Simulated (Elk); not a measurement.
# HoSb: which magnetic order is lowest

Wanted: the moments of HoSb and the energy of each order that was tried.

Main program and level: Elk 11.2.3 (patched build); PBE; all-electron APW+lo, Dirac cores, scalar-relativistic bands.

### 1. Starting point

The structure is cubic, space group Fm-3m (No. 225). The conventional cell has a = 6.130 Å, b = 6.130 Å, c = 6.130 Å, α = 90.00°, β = 90.00°, γ = 90.00°. Nearest to Ho lie 6 Sb at 3.06 Å. Nearest to Sb lie 6 Ho at 3.06 Å. Farther neighbours are not listed.

### 2. Start 1: ferro +

Parallel moments need no larger cell; this start tests for a ferromagnetic state only.

Moments are seeded by fields in the spheres (the last three columns under atoms), set against the wanted direction and reduced each loop.

File elk.in:

```
tasks
  0

xctype
  20

reducebf
  0.6

epsengy
  1e-05

maxscl
  100

rgkmax
  7.0

nempty
  12

swidth
  0.003

lmaxi
  3

spinpol
  .true.

sppath
  './'

avec
  0.00000000000 5.79201057198 5.79201057198
  5.79201057198 0.00000000000 5.79201057198
  5.79201057198 5.79201057198 0.00000000000

atoms
  2
  'Ho.in'
  1
  0.0000000000 0.0000000000 0.0000000000   0.000000 0.000000 -0.400000
  'Sb.in'
  1
  0.5000000000 0.5000000000 0.5000000000   0.000000 0.000000 0.000000

ngridk
  8 8 8
```

The run is started by

```console
OMP_NUM_THREADS=2 elk
```

Numbers of over 12 decimals in the logs are rounded to 6 here.

The program printed:

```text
Warning(gndstate): core states of species 2 leak from the muffin-tin :   0.8016955374E-03

--- INFO.OUT ---
┌─────────────────────────┐
│ Elk code version 11.2.3 │
└─────────────────────────┘

All units are atomic (Hartree, Bohr, etc.)

┌─────────────────────────────────────────────────┐
│ Ground-state run starting from atomic densities │
└─────────────────────────────────────────────────┘

Lattice vectors :
   0.000000000       5.792010572       5.792010572
   5.792010572       0.000000000       5.792010572
   5.792010572       5.792010572       0.000000000

Reciprocal lattice vectors :
 -0.5424010565      0.5424010565      0.5424010565
  0.5424010565     -0.5424010565      0.5424010565
  0.5424010565      0.5424010565     -0.5424010565

Unit cell volume      :    388.6136341
Brillouin zone volume :   0.6382951900

Muffin-tin inner radius fraction :   0.1000000000E-01

Nuclei treated as point charges

Species : 1 (Ho)
 parameters loaded from : Ho.in
 name : holmium
 nuclear charge    :   -67.00000000
 electronic charge :    67.00000000
 atomic mass :    300649.5814
 muffin-tin radius :    2.800000000
 number of radial points in muffin-tin :   1393
 inner part over the whole radius :   0.9927969598E-02
 number on inner part of muffin-tin    :    998
 approximate nuclear radius :   0.9754464560E-04
 number of mesh points to nuclear radius :    514
 atomic positions (lattice), magnetic fields (Cartesian) :
  1 :   0.00000000  0.00000000  0.00000000    0.00000000  0.00000000 -0.40000000

Species : 2 (Sb)
 parameters loaded from : Sb.in
 name : antimony
 nuclear charge    :   -51.00000000
 electronic charge :    51.00000000
 atomic mass :    221954.9021
 muffin-tin radius :    2.600000000
 number of radial points in muffin-tin :   1193
 inner part over the whole radius :   0.9886087340E-02
 number on inner part of muffin-tin    :    850
 approximate nuclear radius :   0.8886795689E-04
 number of mesh points to nuclear radius :    429
 atomic positions (lattice), magnetic fields (Cartesian) :
  1 :   0.50000000  0.50000000  0.50000000    0.00000000  0.00000000  0.00000000

Total number of atoms per unit cell :    2
Total muffin-tin volume :    165.5744992
 ratio of muffin-tin to unit cell volume :   0.4260645656

Spin treatment :
 spin-polarised
 global magnetic field (Cartesian) :    0.000000000       0.000000000       0.000000000
 collinear magnetisation in z-direction

Number of Bravais lattice symmetries :   48
Number of crystal symmetries         :   48
Crystal has inversion symmetry
Real symmetric eigensolver will be used

k-point grid :      8     8     8
k-point offset :    0.000000000       0.000000000       0.000000000
k-point set is reduced with full crystal symmetry group
Total number of k-points :       29

Muffin-tin radius times maximum |G+k| :    7.000000000
 using average radius
Maximum |G+k| for APW functions       :    2.592592593
Maximum (1/2)|G+k|²                   :    3.360768176
Maximum |G| for potential and density :    12.00000000
Constant for pseudocharge density :    8
 order of it for each species :   15  15
 order of it for pair densities of each species (exact exchange by exxq0 0: 15) :   10   9
Radial integration step length :    1

G-vector grid sizes :     32    32    32
Number of G-vectors :    11311

Maximum angular momentum used for
 APW functions            :    8
 outer part of muffin-tin :    6
 inner part of muffin-tin :    3

Total nuclear charge    :   -118.0000000
Total core charge       :    82.00000000
Total valence charge    :    36.00000000
Total excess charge     :    0.000000000
Total electronic charge :    118.0000000

Effective Wigner radius, rₛ :   0.9229591342

Number of empty states         :     24
Total number of valence states :     86
Total number of core states    :     82

Third-order local-orbitals added for an l without core states : T
Total number of local-orbitals :     49

Exchange-correlation functional :     20     0     0
 Perdew-Burke-Ernzerhof, Phys. Rev. Lett. 77, 3865 (1996)
 gradient requirement :    1
 generalised gradient approximation (GGA)

Smearing type :    3
 Fermi-Dirac
Smearing width :   0.3000000000E-02
Effective electronic temperature (K) :    947.3250744

Mixing type :    3
 Broyden mixing, J. Phys. A: Math. Gen. 17, L317 (1984)

Kohn-Sham potential initialised from atomic data

┌──────────────────────────────┐
│ Self-consistent loop started │
└──────────────────────────────┘

┌─────────────────┐
│ Loop number : 1 │
└─────────────────┘

Energies :
 Fermi                       :     0.263031
 sum of occupied eigenvalues :     -11679.101962362
 electron kinetic            :      20656.667516787
 core electron kinetic       :      20273.177318093
 Coulomb                     :     -39325.944003020
 Coulomb potential           :     -31959.804569158
 nuclear-nuclear             :     -1724.5266626696
 electron-nuclear            :     -43277.173052957
 Hartree                     :      5675.7557126064
 Madelung                    :     -23346.041718441
 xc potential                :     -375.34423274940
 xc effective B-field        :    -0.690786
 external B-field            :      0.000000
 exchange                    :     -430.67151324707
 correlation                 :     -6.596913
 electron entropic           :    -0.14861625358260E-02
 total energy                :     -19106.546398998
 (external B-field energy excluded from total)

Density of states at Fermi energy :    50.02394588
 (states/Hartree/unit cell)

Estimated indirect band gap :   0.1572169090E-02
 from k-point 22 to k-point 2
Estimated direct band gap   :   0.3593954650E-02
 at k-point 18

Charges :
 core                        :    82.00000000
 valence                     :    36.00000000
 interstitial                :    5.340671983
 muffin-tins (core leakage)
  species : 1 (Ho)
   atom 1                    :    62.72028991     (  0.3666955728E-05)
  species : 2 (Sb)
   atom 1                    :    49.93903811     (  0.8150533617E-03)
 total in muffin-tins        :    112.6593280
 total calculated charge     :    117.9989981
 total charge                :    118.0000000
 error                       :   0.1001907715E-02

Moments :
 interstitial                :   0.1613226880
 muffin-tins
  species : 1 (Ho)
   atom 1                    :    7.143076881
  species : 2 (Sb)
   atom 1                    :  -0.1070143861E-01
 total in muffin-tins        :    7.132375443
 total moment                :    7.293698131

┌─────────────────┐
│ Loop number : 2 │
└─────────────────┘

Energies :
 Fermi                       :     0.260914
 sum of occupied eigenvalues :     -11680.830768049
 electron kinetic            :      20657.199710853
 core electron kinetic       :      20271.149464810
 Coulomb                     :     -39329.787085987
 Coulomb potential           :     -31956.489422155
 nuclear-nuclear             :     -1724.5266626696
 electron-nuclear            :     -43288.164233349
 Hartree                     :      5682.9038100319
 Madelung                    :     -23351.542374910
 xc potential                :     -380.92086307484
 xc effective B-field        :    -0.691127
 external B-field            :      0.000000
 exchange                    :     -430.87224142253
 correlation                 :     -6.598863
 electron entropic           :    -0.15637871082773E-02
 total energy                :     -19110.060043498
 (external B-field energy excluded from total)

Density of states at Fermi energy :    52.23455961
 (states/Hartree/unit cell)

Estimated indirect band gap :   0.4927341703E-03
 from k-point 22 to k-point 5
Estimated direct band gap   :   0.1120663628E-01
 at k-point 6

Charges :
 core                        :    82.00000000
 valence                     :    36.00000000
 interstitial                :    5.287371815
 muffin-tins (core leakage)
  species : 1 (Ho)
   atom 1                    :    62.80821144     (  0.3538588039E-05)
  species : 2 (Sb)
   atom 1                    :    49.90441674     (  0.8159315747E-03)
 total in muffin-tins        :    112.7126282
 total calculated charge     :    117.9990029
 total charge                :    118.0000000
 error                       :   0.9971173867E-03

Moments :
 interstitial                :   0.1530603675
 muffin-tins
  species : 1 (Ho)
   atom 1                    :    7.129703882
  species : 2 (Sb)
   atom 1                    :  -0.1101796798E-01
 total in muffin-tins        :    7.118685914
 total moment                :    7.271746282

RMS change in Kohn-Sham potential (target) :    4.400766320     (  0.1000000000E-05)
Absolute change in total energy (target)   :    3.513644500     (  0.1000000000E-04)

[... loops 3 to 26 left out ...]

┌──────────────────┐
│ Loop number : 27 │
└──────────────────┘

Energies :
 Fermi                       :     0.217213
 sum of occupied eigenvalues :     -11677.989186268
 electron kinetic            :      20737.739226964
 core electron kinetic       :      20273.870230797
 Coulomb                     :     -39407.324804191
 Coulomb potential           :     -31837.342689905
 nuclear-nuclear             :     -1724.5266626696
 electron-nuclear            :     -43562.077624719
 Hartree                     :      5879.2794831981
 Madelung                    :     -23488.653459238
 xc potential                :     -578.19900948995
 xc effective B-field        :    -0.186714
 external B-field            :      0.000000
 exchange                    :     -435.97934799328
 correlation                 :     -6.672245
 electron entropic           :    -0.13222874947841E-01
 total energy                :     -19112.250393429
 (external B-field energy excluded from total)

Density of states at Fermi energy :    517.2476188
 (states/Hartree/unit cell)

Estimated indirect band gap :   0.5003502307E-04
 from k-point 16 to k-point 7
Estimated direct band gap   :   0.1822143700E-03
 at k-point 15

Charges :
 core                        :    82.00000000
 valence                     :    36.00000000
 interstitial                :    3.601681581
 muffin-tins (core leakage)
  species : 1 (Ho)
   atom 1                    :    65.18171175     (  0.2934838349E-05)
  species : 2 (Sb)
   atom 1                    :    49.21660667     (  0.8016955548E-03)
 total in muffin-tins        :    114.3983184
 total calculated charge     :    117.9991837
 total charge                :    118.0000000
 error                       :   0.8162600240E-03

Moments :
 interstitial                :   0.6566877942E-01
 muffin-tins
  species : 1 (Ho)
   atom 1                    :    3.671465623
  species : 2 (Sb)
   atom 1                    :   0.2411503440E-01
 total in muffin-tins        :    3.695580657
 total moment                :    3.761249437

RMS change in Kohn-Sham potential (target) :   0.3413007369E-06 (  0.1000000000E-05)
Absolute change in total energy (target)   :   0.2437078365E-05 (  0.1000000000E-04)

Convergence targets achieved

┌──────────────────┐
│ Loop number : 28 │
└──────────────────┘

Energies :
 Fermi                       :     0.217213
 sum of occupied eigenvalues :     -11677.989186132
 electron kinetic            :      20737.739207861
 core electron kinetic       :      20273.870228214
 Coulomb                     :     -39407.324782992
 Coulomb potential           :     -31837.342718211
 nuclear-nuclear             :     -1724.5266626696
 electron-nuclear            :     -43562.077553790
 Hartree                     :      5879.2794334669
 Madelung                    :     -23488.653423887
 xc potential                :     -578.19896178100
 xc effective B-field        :    -0.186714
 external B-field            :      0.000000
 exchange                    :     -435.97934676680
 correlation                 :     -6.672245
 electron entropic           :    -0.13222845154754E-01
 total energy                :     -19112.250390057
 (external B-field energy excluded from total)

Density of states at Fermi energy :    517.2460000
 (states/Hartree/unit cell)

Estimated indirect band gap :   0.4973015552E-04
 from k-point 16 to k-point 7
Estimated direct band gap   :   0.1824365638E-03
 at k-point 15

Charges :
 core                        :    82.00000000
 valence                     :    36.00000000
 interstitial                :    3.601682073
 muffin-tins (core leakage)
  species : 1 (Ho)
   atom 1                    :    65.18171100     (  0.2934839351E-05)
  species : 2 (Sb)
   atom 1                    :    49.21660692     (  0.8016955374E-03)
 total in muffin-tins        :    114.3983179
 total calculated charge     :    117.9991837
 total charge                :    118.0000000
 error                       :   0.8162601216E-03

Moments :
 interstitial                :   0.6566910401E-01
 muffin-tins
  species : 1 (Ho)
   atom 1                    :    3.671466901
  species : 2 (Sb)
   atom 1                    :   0.2411420561E-01
 total in muffin-tins        :    3.695581107
 total moment                :    3.761250211

┌──────────────────────────────┐
│ Self-consistent loop stopped │
└──────────────────────────────┘

Warning : core states of species 2 leak from the muffin-tin :   0.8016955374E-03

Wrote STATE.OUT
```

It took 1.9 min on 2 threads of Arm Neoverse V2, shared host; peak memory 0.25 GiB.

Numbers from this step:

```yaml
density_of_states_at_the_fermi_level: 19.01 states/eV/cell
moment_between_the_spheres: 0.06567 μB
magnetization: 3.761 μB
final_state: ferromagnetic
largest_moment: 3.671 μB
```

After 28 cycles the largest moment stands at 3.67 μB.

### 3. Run 2 (antiferro q=(0,1/2,1/2) +-)

Reversing part of the moments tests the sign of the couplings between them.

The cell is doubled to 4 atoms to hold this order. Its mesh is chosen so that both cells sample the same points.

File elk.in:

```
tasks
  0

xctype
  20

reducebf
  0.6

epsengy
  1e-05

maxscl
  100

rgkmax
  7.0

nempty
  12

swidth
  0.003

lmaxi
  3

spinpol
  .true.

sppath
  './'

avec
  0.00000000000 5.79201057198 5.79201057198
  11.58402114396 0.00000000000 11.58402114396
  11.58402114396 5.79201057198 5.79201057198

atoms
  2
  'Ho.in'
  2
  0.0000000000 0.0000000000 0.0000000000   0.000000 0.000000 -0.400000
  0.0000000000 0.5000000000 0.0000000000   0.000000 0.000000 0.400000
  'Sb.in'
  2
  0.5000000000 0.0000000000 0.5000000000   0.000000 0.000000 0.000000
  0.5000000000 0.5000000000 0.5000000000   0.000000 0.000000 0.000000

ngridk
  8 4 8
```

The run is started by

```console
OMP_NUM_THREADS=2 elk
```

The program printed:

```text
┌─────────────────────────┐
│ Elk code version 11.2.3 │
└─────────────────────────┘

All units are atomic (Hartree, Bohr, etc.)

┌─────────────────────────────────────────────────┐
│ Ground-state run starting from atomic densities │
└─────────────────────────────────────────────────┘

Lattice vectors :
   0.000000000       5.792010572       5.792010572
   11.58402114       0.000000000       11.58402114
   11.58402114       5.792010572       5.792010572

Species : 1 (Ho)
 muffin-tin radius :    2.800000000
 atomic positions (lattice), magnetic fields (Cartesian) :
  1 :   0.00000000  0.00000000  0.00000000    0.00000000  0.00000000 -0.40000000
  2 :   0.00000000  0.50000000  0.00000000    0.00000000  0.00000000  0.40000000

Species : 2 (Sb)
 muffin-tin radius :    2.600000000
 atomic positions (lattice), magnetic fields (Cartesian) :
  1 :   0.50000000  0.00000000  0.50000000    0.00000000  0.00000000  0.00000000
  2 :   0.50000000  0.50000000  0.50000000    0.00000000  0.00000000  0.00000000

Total number of atoms per unit cell :    4
Total muffin-tin volume :    331.1489984
 ratio of muffin-tin to unit cell volume :   0.4260645656

Spin treatment :
 spin-polarised
 global magnetic field (Cartesian) :    0.000000000       0.000000000       0.000000000
 collinear magnetisation in z-direction

Number of Bravais lattice symmetries :   16
Number of crystal symmetries         :   32
Crystal has inversion symmetry
Real symmetric eigensolver will be used

k-point grid :      8     4     8
k-point offset :    0.000000000       0.000000000       0.000000000
k-point set is reduced with full crystal symmetry group
Total number of k-points :       39

Muffin-tin radius times maximum |G+k| :    7.000000000
 using average radius
Maximum |G+k| for APW functions       :    2.592592593
Maximum (1/2)|G+k|²                   :    3.360768176
Maximum |G| for potential and density :    12.00000000
Constant for pseudocharge density :    8
 order of it for each species :   15  15
 order of it for pair densities of each species (exact exchange by exxq0 0: 15) :   10   9
Radial integration step length :    1

G-vector grid sizes :     32    63    56
Number of G-vectors :    22669

Maximum angular momentum used for
 APW functions            :    8
 outer part of muffin-tin :    6

Number of empty states         :     48
Total number of valence states :    170
Total number of core states    :    164

Third-order local-orbitals added for an l without core states : T
Total number of local-orbitals :     98

Exchange-correlation functional :     20     0     0
 Perdew-Burke-Ernzerhof, Phys. Rev. Lett. 77, 3865 (1996)
 gradient requirement :    1
 generalised gradient approximation (GGA)

Smearing type :    3
 Fermi-Dirac
Smearing width :   0.3000000000E-02
Effective electronic temperature (K) :    947.3250744

Mixing type :    3
 Broyden mixing, J. Phys. A: Math. Gen. 17, L317 (1984)

Kohn-Sham potential initialised from atomic data

┌──────────────────────────────┐
│ Self-consistent loop started │
└──────────────────────────────┘

[... earlier loops left out ...]

┌──────────────────┐
│ Loop number : 27 │
└──────────────────┘

[key lines of the parts left out:]
total energy                :     -38224.501022772
```

The job ended after 11 min (2 threads; peak memory 0.4 GiB).

The run was cut off at its time limit.

It was cut off while still iterating. More time helps where the residual falls; where it has stalled, the mixing must change.

After 26 loops the RMS change of the potential stands at 4e-05 Ha, and it does not fall steadily.

### 4. Order 3, typed as antiferro q=(0,0,1/2) +-

Reversing part of the moments tests the sign of the couplings between them.

The cell is doubled to 4 atoms to hold this order. Its mesh is chosen so that both cells sample the same points.

File elk.in:

```
tasks
  0

xctype
  20

reducebf
  0.6

epsengy
  1e-05

maxscl
  100

rgkmax
  7.0

nempty
  12

swidth
  0.003

lmaxi
  3

spinpol
  .true.

sppath
  './'

avec
  0.00000000000 5.79201057198 5.79201057198
  5.79201057198 0.00000000000 5.79201057198
  11.58402114396 11.58402114396 0.00000000000

atoms
  2
  'Ho.in'
  2
  0.0000000000 0.0000000000 0.0000000000   0.000000 0.000000 -0.400000
  0.0000000000 0.0000000000 0.5000000000   0.000000 0.000000 0.400000
  'Sb.in'
  2
  0.5000000000 0.5000000000 0.2500000000   0.000000 0.000000 0.000000
  0.5000000000 0.5000000000 0.7500000000   0.000000 0.000000 0.000000

ngridk
  8 8 4
```

The run is started by

```console
OMP_NUM_THREADS=2 elk
```

The program printed:

```text
┌─────────────────────────┐
│ Elk code version 11.2.3 │
└─────────────────────────┘

All units are atomic (Hartree, Bohr, etc.)

┌─────────────────────────────────────────────────┐
│ Ground-state run starting from atomic densities │
└─────────────────────────────────────────────────┘

Lattice vectors :
   0.000000000       5.792010572       5.792010572
   5.792010572       0.000000000       5.792010572
   11.58402114       11.58402114       0.000000000

Species : 1 (Ho)
 muffin-tin radius :    2.800000000
[...]
Exchange-correlation functional :     20     0     0
 Perdew-Burke-Ernzerhof, Phys. Rev. Lett. 77, 3865 (1996)
 gradient requirement :    1
 generalised gradient approximation (GGA)

Smearing type :    3
 Fermi-Dirac
Smearing width :   0.3000000000E-02
Effective electronic temperature (K) :    947.3250744

Mixing type :    3
 Broyden mixing, J. Phys. A: Math. Gen. 17, L317 (1984)

Kohn-Sham potential initialised from atomic data

┌──────────────────────────────┐
│ Self-consistent loop started │
└──────────────────────────────┘

[... earlier loops left out ...]

┌──────────────────┐
│ Loop number : 37 │
└──────────────────┘

[key lines of the parts left out:]
total energy                :     -38224.498910024
```

The job ended after 13 min (2 threads; peak memory 0.39 GiB).

The run was cut off at its time limit.

It was cut off while still iterating. More time helps where the residual falls; where it has stalled, the mixing must change.

After 36 loops the RMS change of the potential stands at 3e-04 Ha, and it does not fall steadily.

[end of part 1 of 2]

[Logs and program files are shortened in this print: banners, set-up blocks, solver, clock and traceback lines can be left out without a mark of their own.]

[Logs are printed without paths, hosts, clocks, repeated set-up lines and the standing remarks that a program may print on its own settings, such as how far it seeks lower states.]

[Hosts, paths, dates, database ids (printed as entryN), source tags and the programs' standing remarks are cut or masked in the printed files.]

[Where a cell is said to come from a database of computed structures, the database is the Materials Project.]
